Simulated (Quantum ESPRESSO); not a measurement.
# Monolayer CaHBr: surface electronic structure, part 2 of 7

Wanted: the bands by layer, the work function or ionisation potential, and valence spectra of monolayer CaHBr.

Quantum ESPRESSO 7.5; DFT, PBEsol, plane waves, ultrasoft GBRV pseudopotentials, scalar-relativistic (the session's first sound run).

So far, gap on the k-mesh (eV): step 2 (the crystal that the slab is cut from) 3.57.

## (3) Relaxation

System of this step: CaHBr. The cell holds 6 atoms: 2 Br, 2 Ca and 2 H. Its edges and angles: a = 3.858 Å, b = 3.858 Å, c = 20.221 Å, α = 90.0°, β = 90.0°, γ = 90.0°. It derives from CaHBr. How the cell was made: sheets cut from a layered crystal; 1 sheet. Regions: L1, 1 atom (1 Br); L2, 1 atom (1 Ca); L3, 2 atoms (2 H); in, 1 atom (1 Ca); rest, 1 atom (1 Br). Vacuum lies along c.

Levels and vacuum steps follow bond lengths, so the atoms are relaxed first. A dispersion term is on.

Input file relax.in:

```
&control
  calculation = 'vc-relax'
  prefix = 'pes'
  outdir = './tmp'
  pseudo_dir = './pp'
  tprnfor = .true.
  nstep = 45
  forc_conv_thr = 0.00117
/
&system
  ibrav = 0
  nat = 6
  ntyp = 3
  ecutwfc = 40.0
  ecutrho = 200.0
  occupations = 'smearing'
  nbnd = 26
  smearing = 'fd'
  degauss = 0.00147
  vdw_corr = 'dft-d3'
  dftd3_version = 4
/
&electrons
  conv_thr = 3.6e-08
  mixing_beta = 0.3
  electron_maxstep = 120
  mixing_mode = 'local-TF'
/
&ions
/
&cell
  cell_dofree = '2Dxy'
/
ATOMIC_SPECIES
Br 79.9040 br_pbesol_v1.4.uspp.F.UPF
Ca 40.0780 ca_pbesol_v1.uspp.F.UPF
H 1.0080 h_pbesol_v1.4.uspp.F.UPF
CELL_PARAMETERS angstrom
 3.858000000 0.000000000 0.000000000
 0.000000000 3.858000000 0.000000000
 0.000000000 0.000000000 20.221260000
ATOMIC_POSITIONS crystal
Br 0.500000000 0.000000000 0.629103231
Ca 0.000000000 0.500000000 0.554771068
H 0.500000000 0.500000000 0.500000000
H 0.000000000 0.000000000 0.500000000
Ca 0.500000000 0.000000000 0.445228932
Br 0.000000000 0.500000000 0.370896769
K_POINTS automatic
6 6 1 0 0 0
```

Launch:

```console
> OMP_NUM_THREADS=1 mpirun -n 4 pw.x -nk 4 -in relax.in > relax.out
```

What it wrote:

```text
[banner, memory and clock lines left out]
Program PWSCF v.7.5 starts

          URL

     Message from routine setup:
     using ibrav=0 with symmetry is DISCOURAGED, use correct ibrav instead

     G-vector sticks info

     bravais-lattice index     =            0
     lattice parameter (alat)  =       7.2906  a.u.
     unit-cell volume          =    2031.0904 (a.u.)^3
     number of atoms/cell      =            6
     number of atomic types    =            3
     number of electrons       =        36.00
     number of Kohn-Sham states=           26
     kinetic-energy cutoff     =      40.0000  Ry
     charge density cutoff     =     200.0000  Ry
     scf convergence threshold =      3.6E-08
     mixing beta               =       0.3000
     number of iterations used =            8  local-TF  mixing
     energy convergence thresh.=      1.0E-04
     force convergence thresh. =      1.2E-03
     press convergence thresh. =      5.0E-01
     Exchange-correlation= SLA  PW   PSX  PSC
                           (   1   4  10   8   0   0   0)
     nstep                     =           45

     celldm(1)=   7.290563  celldm(2)=   0.000000  celldm(3)=   0.000000
     celldm(4)=   0.000000  celldm(5)=   0.000000  celldm(6)=   0.000000

     crystal axes: (cart. coord. in units of alat)
               a(1) = (   1.000000   0.000000   0.000000 )
               a(2) = (   0.000000   1.000000   0.000000 )
               a(3) = (   0.000000   0.000000   5.241384 )

     reciprocal axes: (cart. coord. in units 2 pi/alat)
               b(1) = (  1.000000  0.000000  0.000000 )
               b(2) = (  0.000000  1.000000  0.000000 )
               b(3) = (  0.000000  0.000000  0.190789 )

     PseudoPot. # 1 for Br read from file:
     ./pp/br_pbesol_v1.4.uspp.F.UPF
     Pseudo is Ultrasoft + core correction, Zval =  7.0
     Generated by new atomic code, or converted to UPF format
     Using radial grid of  879 points,  6 beta functions with:
                l(1) =   0
                l(2) =   0
                l(3) =   1
                l(4) =   1
                l(5) =   2
                l(6) =   2
     Q(r) pseudized with  8 coefficients,  rinner =    1.200   1.200   1.200
                                                       1.200   1.200

     PseudoPot. # 2 for Ca read from file:
     ./pp/ca_pbesol_v1.uspp.F.UPF
     Pseudo is Ultrasoft + core correction, Zval = 10.0
     Generated by new atomic code, or converted to UPF format
     Using radial grid of  845 points,  6 beta functions with:
                l(1) =   0
                l(2) =   0
                l(3) =   1
                l(4) =   1
                l(5) =   2
                l(6) =   2
     Q(r) pseudized with  8 coefficients,  rinner =    1.500   1.500   1.500
                                                       1.500   1.500

     PseudoPot. # 3 for H  read from file:
     ./pp/h_pbesol_v1.4.uspp.F.UPF
     Pseudo is Ultrasoft, Zval =  1.0
     Generated by new atomic code, or converted to UPF format
     Using radial grid of  615 points,  2 beta functions with:
                l(1) =   0
                l(2) =   0
     Q(r) pseudized with  8 coefficients,  rinner =    0.700

     atomic species   valence    mass     pseudopotential
     Br                7.00    79.90400     Br( 1.00)
     Ca               10.00    40.07800     Ca( 1.00)
     H                 1.00     1.00800     H ( 1.00)

     16 Sym. Ops., with inversion, found ( 8 have fractional translation)

   Cartesian axes

     site n.     atom                  positions (alat units)
         1        Br     tau(   1) = (   0.5000000   0.0000000   3.2973717  )
         2        Ca     tau(   2) = (   0.0000000   0.5000000   2.9077683  )
         3        H      tau(   3) = (   0.5000000   0.5000000   2.6206921  )
         4        H      tau(   4) = (   0.0000000   0.0000000   2.6206921  )
         5        Ca     tau(   5) = (   0.5000000   0.0000000   2.3336159  )
         6        Br     tau(   6) = (   0.0000000   0.5000000   1.9440124  )

     DFT-D3 Dispersion Correction (3-body terms):
       Reference C6 values for interpolation:

         atom   Coordination number   C6
         H          0.912             6.05
         H          0.000            15.18
         Ca         0.000          4705.37
         Ca         0.983          3050.38
         Ca         1.935           686.67
         Br         0.000           334.26
         Br         0.997           338.48

       Values used:

         atom   Coordination number  R0_AB[au]  C6      C8
         Br         4.179            3.181    338.47  21401.43
         Ca        14.295            3.877    686.67 103151.01
         H          3.467            2.062      6.05     73.18
         H          3.467            2.062      6.05     73.18
         Ca        14.295            3.877    686.67 103151.01
         Br         4.179            3.181    338.47  21401.43

         Molecular C6 ( Ry / a.u.^6 ) =      8673.78

     number of k points=    10  Fermi-Dirac smearing, width (Ry)=  0.0015
                       cart. coord. in units 2pi/alat
        k(    1) = (   0.0000000   0.0000000   0.0000000), wk =   0.0555556
        k(    2) = (   0.0000000   0.1666667   0.0000000), wk =   0.2222222
        k(    3) = (   0.0000000   0.3333333   0.0000000), wk =   0.2222222
        k(    4) = (   0.0000000  -0.5000000   0.0000000), wk =   0.1111111
        k(    5) = (   0.1666667   0.1666667   0.0000000), wk =   0.2222222
        k(    6) = (   0.1666667   0.3333333   0.0000000), wk =   0.4444444
        k(    7) = (   0.1666667  -0.5000000   0.0000000), wk =   0.2222222
        k(    8) = (   0.3333333   0.3333333   0.0000000), wk =   0.2222222
        k(    9) = (   0.3333333  -0.5000000   0.0000000), wk =   0.2222222
        k(   10) = (  -0.5000000  -0.5000000   0.0000000), wk =   0.0555556

     Dense  grid:    97081 G-vectors     FFT dimensions: (  36,  36, 180)

     Smooth grid:    69497 G-vectors     FFT dimensions: (  30,  30, 160)

     Initial potential from superposition of free atoms

     starting charge      35.9896, renormalised to      36.0000

     negative rho (up, down):  9.367E-05 0.000E+00
     Starting wfcs are   30 randomized atomic wfcs

     per-process dynamical memory:    92.0 Mb

     Self-consistent Calculation

     iteration #  1     ecut=    40.00 Ry     beta= 0.30
     Davidson diagonalization with overlap
     ethr =  1.00E-02,  avg # of iterations =  2.0

     Threshold (ethr) on eigenvalues was too large:
     Diagonalizing with lowered threshold

[...]
per-process dynamical memory:    95.8 Mb

     Self-consistent Calculation

[...]
Threshold (ethr) on eigenvalues was too large:
     Diagonalizing with lowered threshold

[...]
End of self-consistent calculation

[...]
k = 0.0000 0.1719 0.0000 (  8697 PWs)   bands (ev):

[...]
k = 0.0000 0.3438 0.0000 (  8681 PWs)   bands (ev):

[...]
k = 0.0000-0.5157 0.0000 (  8678 PWs)   bands (ev):

[...]
k = 0.1719 0.1719 0.0000 (  8683 PWs)   bands (ev):

[...]
k = 0.1719 0.3438 0.0000 (  8661 PWs)   bands (ev):

[...]
4.6976   4.8566

          k = 0.1719-0.5157 0.0000 (  8662 PWs)   bands (ev):

[...]
5.1012   5.1016

          k = 0.3438 0.3438 0.0000 (  8662 PWs)   bands (ev):

[...]
4.5776   5.4792

          k = 0.3438-0.5157 0.0000 (  8684 PWs)   bands (ev):

[...]
5.3087   5.3088

          k =-0.5157-0.5157 0.0000 (  8676 PWs)   bands (ev):

[...]
5.5593   5.5594

     the Fermi energy is    -0.0579 ev

!    total energy              =    -233.67850529 Ry
[...]
smearing contrib. (-TS)   =       0.00000000 Ry
     internal energy E=F+TS    =    -233.67850529 Ry

     The total energy is F=E-TS. E is the sum of the following terms:
     one-electron contribution =    -991.68932424 Ry
     hartree contribution      =     498.07396561 Ry
     xc contribution           =     -64.52887123 Ry
     ewald contribution        =     324.53188907 Ry
     DFT-D3 Dispersion         =      -0.06616449 Ry

     convergence has been achieved in  10 iterations

[...]
Forces acting on atoms (cartesian axes, Ry/au):

     atom    1 type  1   force =     0.00000000    0.00000000    0.00376313
     atom    2 type  2   force =     0.00000000    0.00000000    0.00159999
     atom    3 type  3   force =     0.00000000    0.00000000   -0.00000000
     atom    4 type  3   force =     0.00000000    0.00000000    0.00000000
     atom    5 type  2   force =     0.00000000    0.00000000   -0.00159999
     atom    6 type  1   force =     0.00000000    0.00000000   -0.00376313

     Total force =     0.005783     Total SCF correction =     0.000039

     Computing stress (Cartesian axis) and pressure

[...]
total   stress  (Ry/bohr**3)                   (kbar)     P=        1.83
   0.00000746   0.00000000   0.00000000            1.10        0.00        0.00
   0.00000000   0.00000746   0.00000000            0.00        1.10        0.00
   0.00000000   0.00000000   0.00002231            0.00        0.00        3.28

     Energy error            =      1.5E-04 Ry
     Gradient error          =      3.8E-03 Ry/Bohr
     Cell gradient error     =      1.1E+00 kbar

     number of scf cycles    =  10
     number of bfgs steps    =   9

     enthalpy           old  =    -233.6783596005 Ry
     enthalpy           new  =    -233.6785052913 Ry

     CASE: enthalpy          _new < enthalpy          _old

     new trust radius        =       0.0111928444 bohr
     new conv_thr            =       0.0000000005 Ry

     new unit-cell volume =   1908.03696 a.u.^3 (   282.74191 Ang^3 )
     density =      1.42114 g/cm^3

CELL_PARAMETERS (angstrom)
   3.739305807   0.000000000   0.000000000
   0.000000000   3.739305807   0.000000000
   0.000000000   0.000000000  20.221260000

ATOMIC_POSITIONS (crystal)
Br               0.5000000000        0.0000000000        0.6269128307
Ca               0.0000000000        0.5000000000        0.5616525676
H                0.5000000000        0.5000000000        0.5000000000
H                0.0000000000        0.0000000000        0.5000000000
Ca               0.5000000000        0.0000000000        0.4383474324
Br               0.0000000000        0.5000000000        0.3730871693

     XML data file
     NEW-OLD atomic charge density approx. for the potential
     New effective cutoffs (rho, wfc):  212.79   42.57

     Check: negative core charge=   -0.000001

[...]
per-process dynamical memory:    95.8 Mb

     Self-consistent Calculation

[...]
Threshold (ethr) on eigenvalues was too large:
     Diagonalizing with lowered threshold

[...]
total energy              =    -233.67855841 Ry
     estimated scf accuracy    <       0.00000535 Ry

     iteration #  3     ecut=    40.00 Ry     beta= 0.30
     Davidson diagonalization with overlap
     ethr =  1.49E-08,  avg # of iterations =  2.0

     negative rho (up, down):  1.468E-04 0.000E+00

     total energy              =    -233.67855934 Ry
     estimated scf accuracy    <       0.00000072 Ry

     iteration #  4     ecut=    40.00 Ry     beta= 0.30
     Davidson diagonalization with overlap
     ethr =  2.00E-09,  avg # of iterations =  2.5

     negative rho (up, down):  1.496E-04 0.000E+00

     total energy              =    -233.67855930 Ry
     estimated scf accuracy    <       0.00000040 Ry

     iteration #  5     ecut=    40.00 Ry     beta= 0.30
     Davidson diagonalization with overlap
     ethr =  1.12E-09,  avg # of iterations =  3.0

     negative rho (up, down):  1.484E-04 0.000E+00

     total energy              =    -233.67855934 Ry
     estimated scf accuracy    <       0.00000008 Ry

     iteration #  6     ecut=    40.00 Ry     beta= 0.30
     Davidson diagonalization with overlap
     ethr =  2.23E-10,  avg # of iterations =  4.8

     negative rho (up, down):  1.300E-04 0.000E+00

     total energy              =    -233.67855943 Ry
     estimated scf accuracy    <       0.00000002 Ry

     iteration #  7     ecut=    40.00 Ry     beta= 0.30
     Davidson diagonalization with overlap
     ethr =  6.61E-11,  avg # of iterations =  3.9

     negative rho (up, down):  1.271E-04 0.000E+00

     total energy              =    -233.67855944 Ry
     estimated scf accuracy    <       0.00000002 Ry

     iteration #  8     ecut=    40.00 Ry     beta= 0.30
     Davidson diagonalization with overlap
     ethr =  6.61E-11,  avg # of iterations =  1.6

     negative rho (up, down):  1.232E-04 0.000E+00

     total energy              =    -233.67855945 Ry
     estimated scf accuracy    <          6.8E-09 Ry

     iteration #  9     ecut=    40.00 Ry     beta= 0.30
     Davidson diagonalization with overlap
     ethr =  1.88E-11,  avg # of iterations =  1.9

     negative rho (up, down):  1.177E-04 0.000E+00

     total energy              =    -233.67855946 Ry
     estimated scf accuracy    <          3.5E-09 Ry

     iteration # 10     ecut=    40.00 Ry     beta= 0.30
     Davidson diagonalization with overlap
     ethr =  9.65E-12,  avg # of iterations =  3.9

     negative rho (up, down):  1.175E-04 0.000E+00

     End of self-consistent calculation

          k = 0.0000 0.0000 0.0000 (  8765 PWs)   bands (ev):

[...]
-2.7085  -2.4096   1.8121   2.5835   3.1852   3.3471   3.3541   3.3541
     4.0745   4.2668

          k = 0.0000 0.1720 0.0000 (  8697 PWs)   bands (ev):

   -40.5822 -40.5578 -21.8271 -21.7428 -21.6519 -21.6468 -21.6450 -21.5965
   -15.7954 -15.7674  -5.8726  -4.1658  -3.8144  -3.7412  -3.0850  -3.0610
    -2.5627  -2.3994   2.2211   2.5999   2.9321   3.1227   3.5519   3.9447
     4.2249   4.2895

          k = 0.0000 0.3439 0.0000 (  8681 PWs)   bands (ev):

   -40.5717 -40.5576 -21.8302 -21.8276 -21.7063 -21.6537 -21.6319 -21.5998
   -15.6367 -15.6265  -5.6085  -4.9194  -4.3459  -3.8946  -3.0800  -3.0573
    -2.6755  -2.5754   2.3973   2.5768   3.0467   3.4984   3.9101   4.1672
     4.4170   4.5135

          k = 0.0000-0.5159 0.0000 (  8678 PWs)   bands (ev):

   -40.5620 -40.5620 -21.8644 -21.8644 -21.6825 -21.6825 -21.6116 -21.6116
   -15.5548 -15.5548  -5.5054  -5.5054  -4.0699  -4.0699  -3.06
```

Elapsed: 7 min, on 4 MPI ranks of Arm Neoverse V2, shared host.

The steps of the relaxation:

```tsv
step	energy less that of the first step (eV)	largest force (eV/Å)	volume (Å³)
1	0.0000	1.0403	300.98
2	-0.0607	0.8821	299.97
3	-0.1175	0.7013	298.70
4	-0.1819	0.4275	296.48
5	-0.2279	0.0499	292.55
6	-0.2311	0.0987	291.26
7	-0.2350	0.1318	289.44
8	-0.2393	0.1433	287.44
9	-0.2446	0.1306	284.47
10	-0.2466	0.0968	282.90
11	-0.2473	0.0747	282.74
12	-0.2482	0.0872	282.71
13	-0.2494	0.0961	282.63
14	-0.2510	0.0901	282.39
15	-0.2525	0.0516	281.87
16	-0.2528	0.0236	281.67
17	-0.2519	0.0235	281.67
```

```tsv
cell as run	before	after	change
a (Å)	3.858	3.732	-3.3 %
b (Å)	3.858	3.732	-3.3 %
```

The atoms that moved most (Å, along periodic axes as changes of fractional coordinates times the final cell, across vacuum about the mean position):

```tsv
atom	dx	dy	dz	length
Ca2	0.000	0.000	0.166	0.166
Ca5	0.000	0.000	-0.166	0.166
Br1	0.000	0.000	0.011	0.011
Br6	0.000	0.000	-0.011	0.011
```

Numbers from this step:

| Property | Result |
| --- | --- |
| free energy | -3179.3634 eV |
| Fermi energy | -0.08565 eV |
| pressure | -0.019 GPa |
| gap on the k-mesh | 4.103 eV |

The relaxation ends with a largest force of 0.023 eV/Å.

[end of part 2 of 7]

[Logs are printed without paths, hosts, clocks, repeated set-up lines and the standing remarks that a program may print on its own settings, such as how far it seeks lower states.]

[Hosts, paths, dates, database ids (printed as entryN), source tags and the programs' standing remarks are cut or masked in the printed files.]

[Maps of the electrostatic potential energy from the unnamed code leave out the sawtooth potential of an applied field or a dipole correction, so their vacuum need not be flat; work functions include it.]
